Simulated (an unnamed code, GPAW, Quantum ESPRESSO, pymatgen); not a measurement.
**Which functional reproduces the cell of GePt?**

A determination of GePt (Acta Crystallographica B (24,1968-38,1982) 29 1991 1973; from the Crystallography Open Database) has the symmetry Pnma by its coordinates and, in the standard setting, a = 5.7190 Å, b = 3.6970 Å, c = 6.0840 Å; the temperature isn't stated. Of 1 other database entry left by a screen for date, conditions and known doubts (one for each paper, copies merged, outliers from papers on other subjects dropped), 1 agrees within 0.3 % on the edges; its volume differs by +0.4 %. The paper may order the axes otherwise. The calculations give a static lattice, without the thermal and zero-point expansion that the measured cell holds, so a cell somewhat smaller than measured can be the better one. The base settings aren't converged: a denser mesh moves the PBE edges by up to 0.22 %. How near does each level of theory come, and at what cost?

Main program and level: unnamed code; plane-wave DFT, scalar-relativistic, without spin-orbit coupling; levels PBE, LDA, PBEsol, r2SCAN, PBE-D3(BJ) and r2SCAN+rVV10, program as each step says.

Report form: the programs' logs are mostly left out.

## (1) Set-up

Symmetry: Pnma, No. 62, orthorhombic system. Conventional cell: a = 5.719 Å, b = 3.697 Å, c = 6.084 Å, α = 90.00°, β = 90.00°, γ = 90.00°. Nearest to Ge lie 6 Pt at 2.48 to 2.65 Å. Nearest to Pt lie 6 Ge at 2.48 to 2.65 Å. Farther neighbours are not listed.

## (2) PBE, the base run

The work starts with PBE at the base settings of this series. The cutoff is 420 eV.

input.yaml

```yaml
crystal:
  lattice:
    - [5.719, 0.0, 0.0]
    - [0.0, 3.697, 0.0]
    - [0.0, 0.0, 6.084]
  atoms:
    - { symbol: Ge, position: [0.185, 0.25, 0.59] }
    - { symbol: Ge, position: [0.315, 0.75, 0.09] }
    - { symbol: Ge, position: [0.685, 0.25, 0.91] }
    - { symbol: Ge, position: [0.815, 0.75, 0.41] }
    - { symbol: Pt, position: [0.9995, 0.25, 0.1908] }
    - { symbol: Pt, position: [0.5005, 0.75, 0.6908] }
    - { symbol: Pt, position: [0.4995, 0.25, 0.3092] }
    - { symbol: Pt, position: [0.0005, 0.75, 0.8092] }
kpoints:
  mp_grid: { grid: [6, 9, 6] }
scf:
  occupations: { method: fermi_dirac, width: 0.05 }
hamiltonian:
  xc: pbe
  pseudopotentials: { kind: paw, paw: { folder: soft_1 } }
relax:
  f_tol: 0.01
  max_steps: 60
  cell: { stress_tol: 0.02 }
output:
  forces: true
  stress: true
  write_density: true
  write_potential: true
  elf: true
  volumetric_format: npy
```

The run is started by

```console
dft run input.yaml --threads 4 --pin off --max-ram 16384MiB --backend cpu --events-out ev --progress --plain --runs-dir out
```

Wall time 2.1 min (4 threads of Arm Neoverse V1, shared host); peak memory 1 GiB; 7.9 min of CPU time.

Relaxation path:

| step | energy less that of the first step (eV) | largest force component (eV/Å) | pressure (GPa) | volume (Å³) |
| --- | --- | --- | --- | --- |
| 1 | 0.0000 | 0.0804 | 8.34 | 128.63 |
| 2 | -0.0730 | 0.0885 | -4.46 | 140.02 |
| 3 | -0.1530 | 0.0329 | -0.48 | 135.62 |
| 4 | -0.1546 | 0.0130 | 0.09 | 135.02 |
| 5 | -0.1546 | 0.0092 | 0.00 | 135.06 |
| 6* | -0.1576 | 0.0092 | -0.01 | 135.06 |
| 7 | -0.1577 | 0.0004 | 0.00 | 135.06 |
| 8* | -0.1577 | 0.0004 | 0.00 | 135.06 |

Relaxation steps marked * repeat the geometry before them on a plane-wave basis chosen anew for their cell, so energy and pressure can jump there.

The run keeps the 8 symmetry operations that it works with, so distortions that break them were not tested.

| conventional cell, symmetrised | before | after | change |
| --- | --- | --- | --- |
| a (Å) | 5.719 | 5.824 | +1.8 % |
| b (Å) | 3.697 | 3.749 | +1.4 % |
| c (Å) | 6.084 | 6.185 | +1.7 % |
| volume (Å³/atom) | 16.08 | 16.88 | +5.0 % |

The atoms that moved most (Å, as changes of fractional coordinates times the final cell):

```
atom      dx     dy      dz  length
 Ge1   0.010  0.000  -0.012   0.016
 Ge2  -0.010  0.000  -0.012   0.016
 Ge4  -0.010  0.000   0.012   0.016
 Ge3   0.010  0.000   0.012   0.016
 Pt7  -0.010  0.000  -0.012   0.015
 Pt6   0.010  0.000   0.012   0.015
 Pt8   0.010  0.000  -0.012   0.015
 Pt5  -0.010  0.000   0.012   0.015
```

Final coordinates:

```xyz
8
Lattice="5.8242 0.0000 0.0000 0.0000 3.7490 0.0000 0.0000 0.0000 6.1852" Properties=species:S:1:pos:R:3 pbc="T T T"
Ge    1.0874    0.9373    3.6371
Ge    1.8247    2.8118    0.5445
Ge    3.9995    0.9373    5.6408
Ge    4.7368    2.8118    2.5482
Pt    5.8117    0.9373    1.1920
Pt    2.9246    2.8118    4.2846
Pt    2.8996    0.9373    1.9006
Pt    0.0125    2.8118    4.9932
```

Conventional cell: a = 5.8242 Å (+1.84 %), b = 3.7490 Å (+1.41 %), c = 6.1852 Å (+1.66 %); volume 16.882 Å³ an atom.

PBE: volume error +5.0 %.

Electrostatic potential energy in the ac plane at fractional y = 0.250, with atoms of Ge and Pt within 0.2 Å of it. With pseudopotentials it is smooth inside the atoms' cores, unlike the true potential.

Values in eV, 16 rows by 16 columns, each cell a mean:
```
 18  19  20  20  20  20  19  17   8  -6  -3  -2  -5   0  14  17
 20  20  20  20  20  20  19  17   8  -6  -3  -2  -5  -1  14  18
 19  19  18  18  18  19  19  18  12  -1  -6  -6  -5   6  16  19
 18  15  12  11  13  17  18  19  17  12   5   3   8  14  18  19
 15   5  -3  -4   0  10  17  19  19  18  16  16  17  18  19  18
 10  -4  -4  -3  -5   1  15  19  20  20  19  19  19  19  19  17
  7  -6  -3  -2  -5  -1  14  18  19  20  20  20  20  20  19  17
 11  -3  -5  -5  -5   4  13  15  15  17  19  19  20  20  19  17
 15   9   2   0   5  10   7  -4  -7   3  14  18  19  19  19  18
 13  13  13  14  14   8 -16 -40 -44 -29   1  15  18  18  17  14
-13  -2  11  16  16   3 -34 -52 -53 -47 -13  13  17  15   6  -9
-48 -35  -3  14  16   5 -30 -51 -52 -44 -10  13  16   9 -20 -44
-53 -48 -14  12  17  13  -6 -29 -34 -19   6  16  16   2 -35 -53
-52 -41  -8  14  18  17  14   7   5  10  14  16  15   5 -28 -50
-28 -12   9  17  19  19  18  17  16  13  10   9  11  11  -2 -23
 10  13  17  19  19  19  19  18  14   2  -5  -6  -3   8  12  10
```
Columns run along a (5.8 Å; values clipped at the 3rd and 97th percentile), rows up along c (6.2 Å). Atoms in or near the plane, at fractional coordinates: Ge at (0.19, 0.59), Ge at (0.69, 0.91), Pt at (0.00, 0.19), Pt at (0.50, 0.31).

Valence density in the ac plane at fractional y = 0.250, with atoms of Ge and Pt within 0.2 Å of it. It is the smooth field of the valence electrons, not physical close to the nuclei.

Ten steps, logarithmic in the rise over the least value, from '0' (0 e/Å³) to '9' (31 e/Å³), each cell a mean:
```
0000000013896210
0000000014897210
0000000012563100
0111000001111000
1133210000000000
1378521000000000
1499721000000000
1267421111000000
1122212332100000
1111124665310011
4311125776411124
6531125776411246
7641113554211257
7631011222111257
5421000111111234
2100000012342112
```
Columns run along a (5.8 Å), rows up along c (6.2 Å). Atoms in or near the plane, at fractional coordinates: Ge at (0.19, 0.59), Ge at (0.69, 0.91), Pt at (0.00, 0.19), Pt at (0.50, 0.31).

## (3) LDA

LDA binds too strongly as a rule, so it should give a small cell.

input.yaml: that of step 2 with these lines changed.

```diff
@@ -19,4 +19,4 @@
 hamiltonian:
-  xc: pbe
-  pseudopotentials: { kind: paw, paw: { folder: soft_1 } }
+  xc: lda
+  pseudopotentials: { kind: paw, paw: { folder: soft_1 }, xc_functional: pbe }
 relax:
@@ -28,5 +28 @@
   stress: true
-  write_density: true
-  write_potential: true
-  elf: true
-  volumetric_format: npy
```

Run time: 70 s. Hardware: 4 threads; peak memory 0.97 GiB.

The PAW files were generated with PBE; the program regenerates their frozen core and local potential for this functional.

Conventional cell: a = 5.6985 Å (-0.36 %), b = 3.6813 Å (-0.43 %), c = 6.0457 Å (-0.63 %); volume 15.853 Å³ an atom.

LDA: volume error -1.4 %, against +5.0 % for PBE; the edges move by 2.26 % at most.

## (4) PBEsol

PBEsol weakens the gradient correction of PBE to suit densely packed solids, so it should fall between LDA and PBE.

input.yaml: that of step 3 with these lines changed.

```diff
@@ -19,3 +19,3 @@
 hamiltonian:
-  xc: lda
+  xc: pbesol
   pseudopotentials: { kind: paw, paw: { folder: soft_1 }, xc_functional: pbe }
```

Wall time 70 s (4 threads); peak memory 0.98 GiB.

Conventional cell: a = 5.7348 Å (+0.28 %), b = 3.7055 Å (+0.23 %), c = 6.0914 Å (+0.12 %); volume 16.180 Å³ an atom.

PBEsol: volume error +0.6 %, against +5.0 % for PBE; the edges move by 1.53 % at most.

## (5) PBE, fixed cell

Holding the measured cell shows how hard the functional pushes on it, and relaxing the atoms shows whether the given positions are at rest.

input.yaml: that of step 4 with these lines changed.

```diff
@@ -19,4 +19,4 @@
 hamiltonian:
-  xc: pbesol
-  pseudopotentials: { kind: paw, paw: { folder: soft_1 }, xc_functional: pbe }
+  xc: pbe
+  pseudopotentials: { kind: paw, paw: { folder: soft_1 } }
 relax:
@@ -24,3 +24,2 @@
   max_steps: 60
-  cell: { stress_tol: 0.02 }
 output:
```

The job ended after 38 s (4 threads; peak memory 0.97 GiB; 2.5 min of CPU time).

Fixed cell: the pressure is +8.0 GPa, so this level wants a larger cell; atoms move by 0.017 Å at most.

## (6) r2SCAN

One rung up, r2SCAN tells covalent, metallic and weak bonds apart. The cutoff is 500 eV.

input.yaml: that of step 5 with these lines changed.

```diff
@@ -19,3 +19,3 @@
 hamiltonian:
-  xc: pbe
+  xc: r2scan
   pseudopotentials: { kind: paw, paw: { folder: soft_1 } }
@@ -24,2 +24,3 @@
   max_steps: 60
+  cell: { stress_tol: 0.02 }
 output:
```

The job ended after 2.9 min (4 threads; peak memory 1.3 GiB; 12 min of CPU time).

The PAW files were generated with PBE; the program regenerates their frozen core for this functional.

Conventional cell: a = 5.7700 Å (+0.89 %), b = 3.7101 Å (+0.35 %), c = 6.1358 Å (+0.85 %); volume 16.419 Å³ an atom.

r2SCAN: volume error +2.1 %, against +5.0 % for PBE; the edges move by 1.04 % at most.

## (7) PBE-D3(BJ)

A dispersion term is added to PBE, to see how much it pulls the cell in.

input.yaml: that of step 6 with these lines changed.

```diff
@@ -19,4 +19,5 @@
 hamiltonian:
-  xc: r2scan
+  xc: pbe
   pseudopotentials: { kind: paw, paw: { folder: soft_1 } }
+  dispersion: d3bj
 relax:
```

Wall time 91 s (4 threads); peak memory 0.99 GiB; 6 min of CPU time.

Conventional cell: a = 5.7616 Å (+0.75 %), b = 3.7026 Å (+0.15 %), c = 6.1095 Å (+0.42 %); volume 16.292 Å³ an atom.

PBE-D3(BJ): volume error +1.3 %, against +5.0 % for PBE; the edges move by 1.24 % at most.

## (8) r2SCAN+rVV10

A dispersion term is added to r2SCAN, to see how much it pulls the cell in. rVV10 is a nonlocal functional of the density, not a sum over atom pairs. The cutoff is 500 eV.

input.yaml: that of step 7 with these lines changed.

```diff
@@ -19,5 +19,5 @@
 hamiltonian:
-  xc: pbe
+  xc: r2scan
   pseudopotentials: { kind: paw, paw: { folder: soft_1 } }
-  dispersion: d3bj
+  dispersion: rvv10
 relax:
```

The job ended after 3.6 min (4 threads; peak memory 1.4 GiB).

Conventional cell: a = 5.7478 Å (+0.50 %), b = 3.6968 Å (-0.01 %), c = 6.1092 Å (+0.41 %); volume 16.226 Å³ an atom.

r2SCAN+rVV10: volume error +0.9 %, against +2.1 % for r2SCAN; the edges move by 0.43 % at most.

## (9) PBE-D3(BJ) (QE, GBRV)

Another program, Quantum ESPRESSO, with other potentials tests how much of the PBE-D3(BJ) result belongs to the implementation.

pw.in

```
&control
  calculation = 'vc-relax'
  pseudo_dir = './'
  outdir = './tmp'
  disk_io = 'none'
  tstress = .true.
  tprnfor = .true.
  forc_conv_thr = 3.89e-04
  etot_conv_thr = 1.0e-4
  nstep = 60
/
&system
  ibrav = 0
  nat = 8
  ntyp = 2
  ecutwfc = 40
  ecutrho = 240
  occupations = 'smearing'
  smearing = 'fd'
  degauss = 0.00367
  vdw_corr = 'dft-d3'
  dftd3_version = 4
  dftd3_threebody = .false.
/
&electrons
  conv_thr = 4.0e-08
  mixing_beta = 0.4
  electron_maxstep = 120
/
&ions
/
&cell
  press_conv_thr = 0.15
/
ATOMIC_SPECIES
  Ge 72.630 ge_pbe_v1.4.uspp.F.UPF
  Pt 195.084 pt_pbe_v1.4.uspp.F.UPF
CELL_PARAMETERS angstrom
  5.71900000 0.00000000 0.00000000
  0.00000000 3.69700000 0.00000000
  0.00000000 0.00000000 6.08400000
ATOMIC_POSITIONS crystal
  Ge 0.18500000 0.25000000 0.59000000
  Ge 0.31500000 0.75000000 0.09000000
  Ge 0.68500000 0.25000000 0.91000000
  Ge 0.81500000 0.75000000 0.41000000
  Pt 0.99950000 0.25000000 0.19080000
  Pt 0.50050000 0.75000000 0.69080000
  Pt 0.49950000 0.25000000 0.30920000
  Pt 0.00050000 0.75000000 0.80920000
K_POINTS automatic
  6 9 6 0 0 0
```

The run is started by

```console
OMP_NUM_THREADS=1 mpirun -n 4 pw.x -nk 4 -in pw.in > pw.x.log
```

Conventional cell: a = 5.7518 Å (+0.57 %), b = 3.6972 Å (0.00 %), c = 6.0988 Å (+0.24 %); volume 16.212 Å³ an atom.

PBE-D3(BJ) (QE, GBRV): volume error +0.8 %, against +1.3 % for PBE-D3(BJ); the edges move by 0.18 % at most.

## (10) All runs together

| run | Δa (%) | Δb (%) | Δc (%) | ΔV (%) | largest atom shift from the start (Å) | wall time |
| --- | --- | --- | --- | --- | --- | --- |
| PBE | +1.84 | +1.41 | +1.66 | +5.0 | 0.016 | 2.1 min |
| LDA | -0.36 | -0.43 | -0.63 | -1.4 | 0.009 | 70 s |
| PBEsol | +0.28 | +0.23 | +0.12 | +0.6 | 0.010 | 70 s |
| r2SCAN | +0.89 | +0.35 | +0.85 | +2.1 | 0.025 | 2.9 min |
| PBE-D3(BJ) | +0.75 | +0.15 | +0.42 | +1.3 | 0.016 | 91 s |
| r2SCAN+rVV10 | +0.50 | -0.01 | +0.41 | +0.9 | 0.019 | 3.6 min |
| PBE-D3(BJ) (QE, GBRV) | +0.57 | 0.00 | +0.24 | +0.8 | 0.016 | – |

Shifts are changes of fractional coordinates times the final cell. The unnamed code times are on 4 threads of Arm Neoverse V1, shared host.

## (11) Results

| Item | Value |
| --- | --- |
| measured volume | 16.079 Å³ an atom |
| range over the levels shown, base settings | -1.4 to +5.0 % |
| a, PBEsol | 5.7348 Å (measured 5.7190 Å) |
| b, PBEsol | 3.7055 Å (measured 3.6970 Å) |
| c, PBEsol | 6.0914 Å (measured 6.0840 Å) |

What this shows: Among the levels shown here at base settings, second runs of a level in another program or with other potentials apart, nearest the measured volume is PBEsol (+0.6 %) and furthest PBE (+5.0 %). Thermal and zero-point motion add to the measured volume, from a few tenths of a percent in stiff or open networks to a few percent in soft salts, soft metals and crystals of the lightest elements, and a static lattice lacks it, so the fair target lies somewhat below the measured value, by an amount that wasn't calculated. The other entries differ from the reference by up to 0.4 % in volume. The order among levels that lie close together is therefore not settled, and convergence was looked at for the base level at most. LDA and PBE bracket the measured volume, as they mostly do. Dispersion changes the volume by -3.7 points in PBE-D3(BJ) and -1.2 points in r2SCAN+rVV10. Pairwise terms ignore metallic screening; in a metal they tend to overbind, and a gain from them may be a cancelling of errors. PBE-D3(BJ) (QE, GBRV) lands -0.5 points from the PBE-D3(BJ) run in the unnamed code; its own cutoff and mesh weren't tested. A further PBE run with a denser mesh moved an edge by 0.22 % and the volume by 0.0 %, so the base settings aren't converged to better than that, and agreement or rank within it isn't safe. No run shown here has spin-orbit coupling, which can matter for elements this heavy. Among the unnamed-code levels shown, wall times run from 70 s (LDA) to 3.6 min (r2SCAN+rVV10); they depend on the number of relaxation steps and on a shared host as well as on the functional. The series held 17 more runs that this account leaves out, of which 6 used unsound settings on purpose and 1 other didn't finish. Further levels at base settings are among them, so «nearest», «furthest» and the ranges hold for the levels shown alone.

[Logs are printed without paths, hosts, clocks, repeated set-up lines and the standing remarks that a program may print on its own settings, such as how far it seeks lower states.]

[Hosts, paths, dates, database ids (printed as entryN), source tags and the programs' standing remarks are cut or masked in the printed files.]

[Quantum ESPRESSO's closing line is left out.]

[This study's Quantum ESPRESSO runs used version 7.5.]
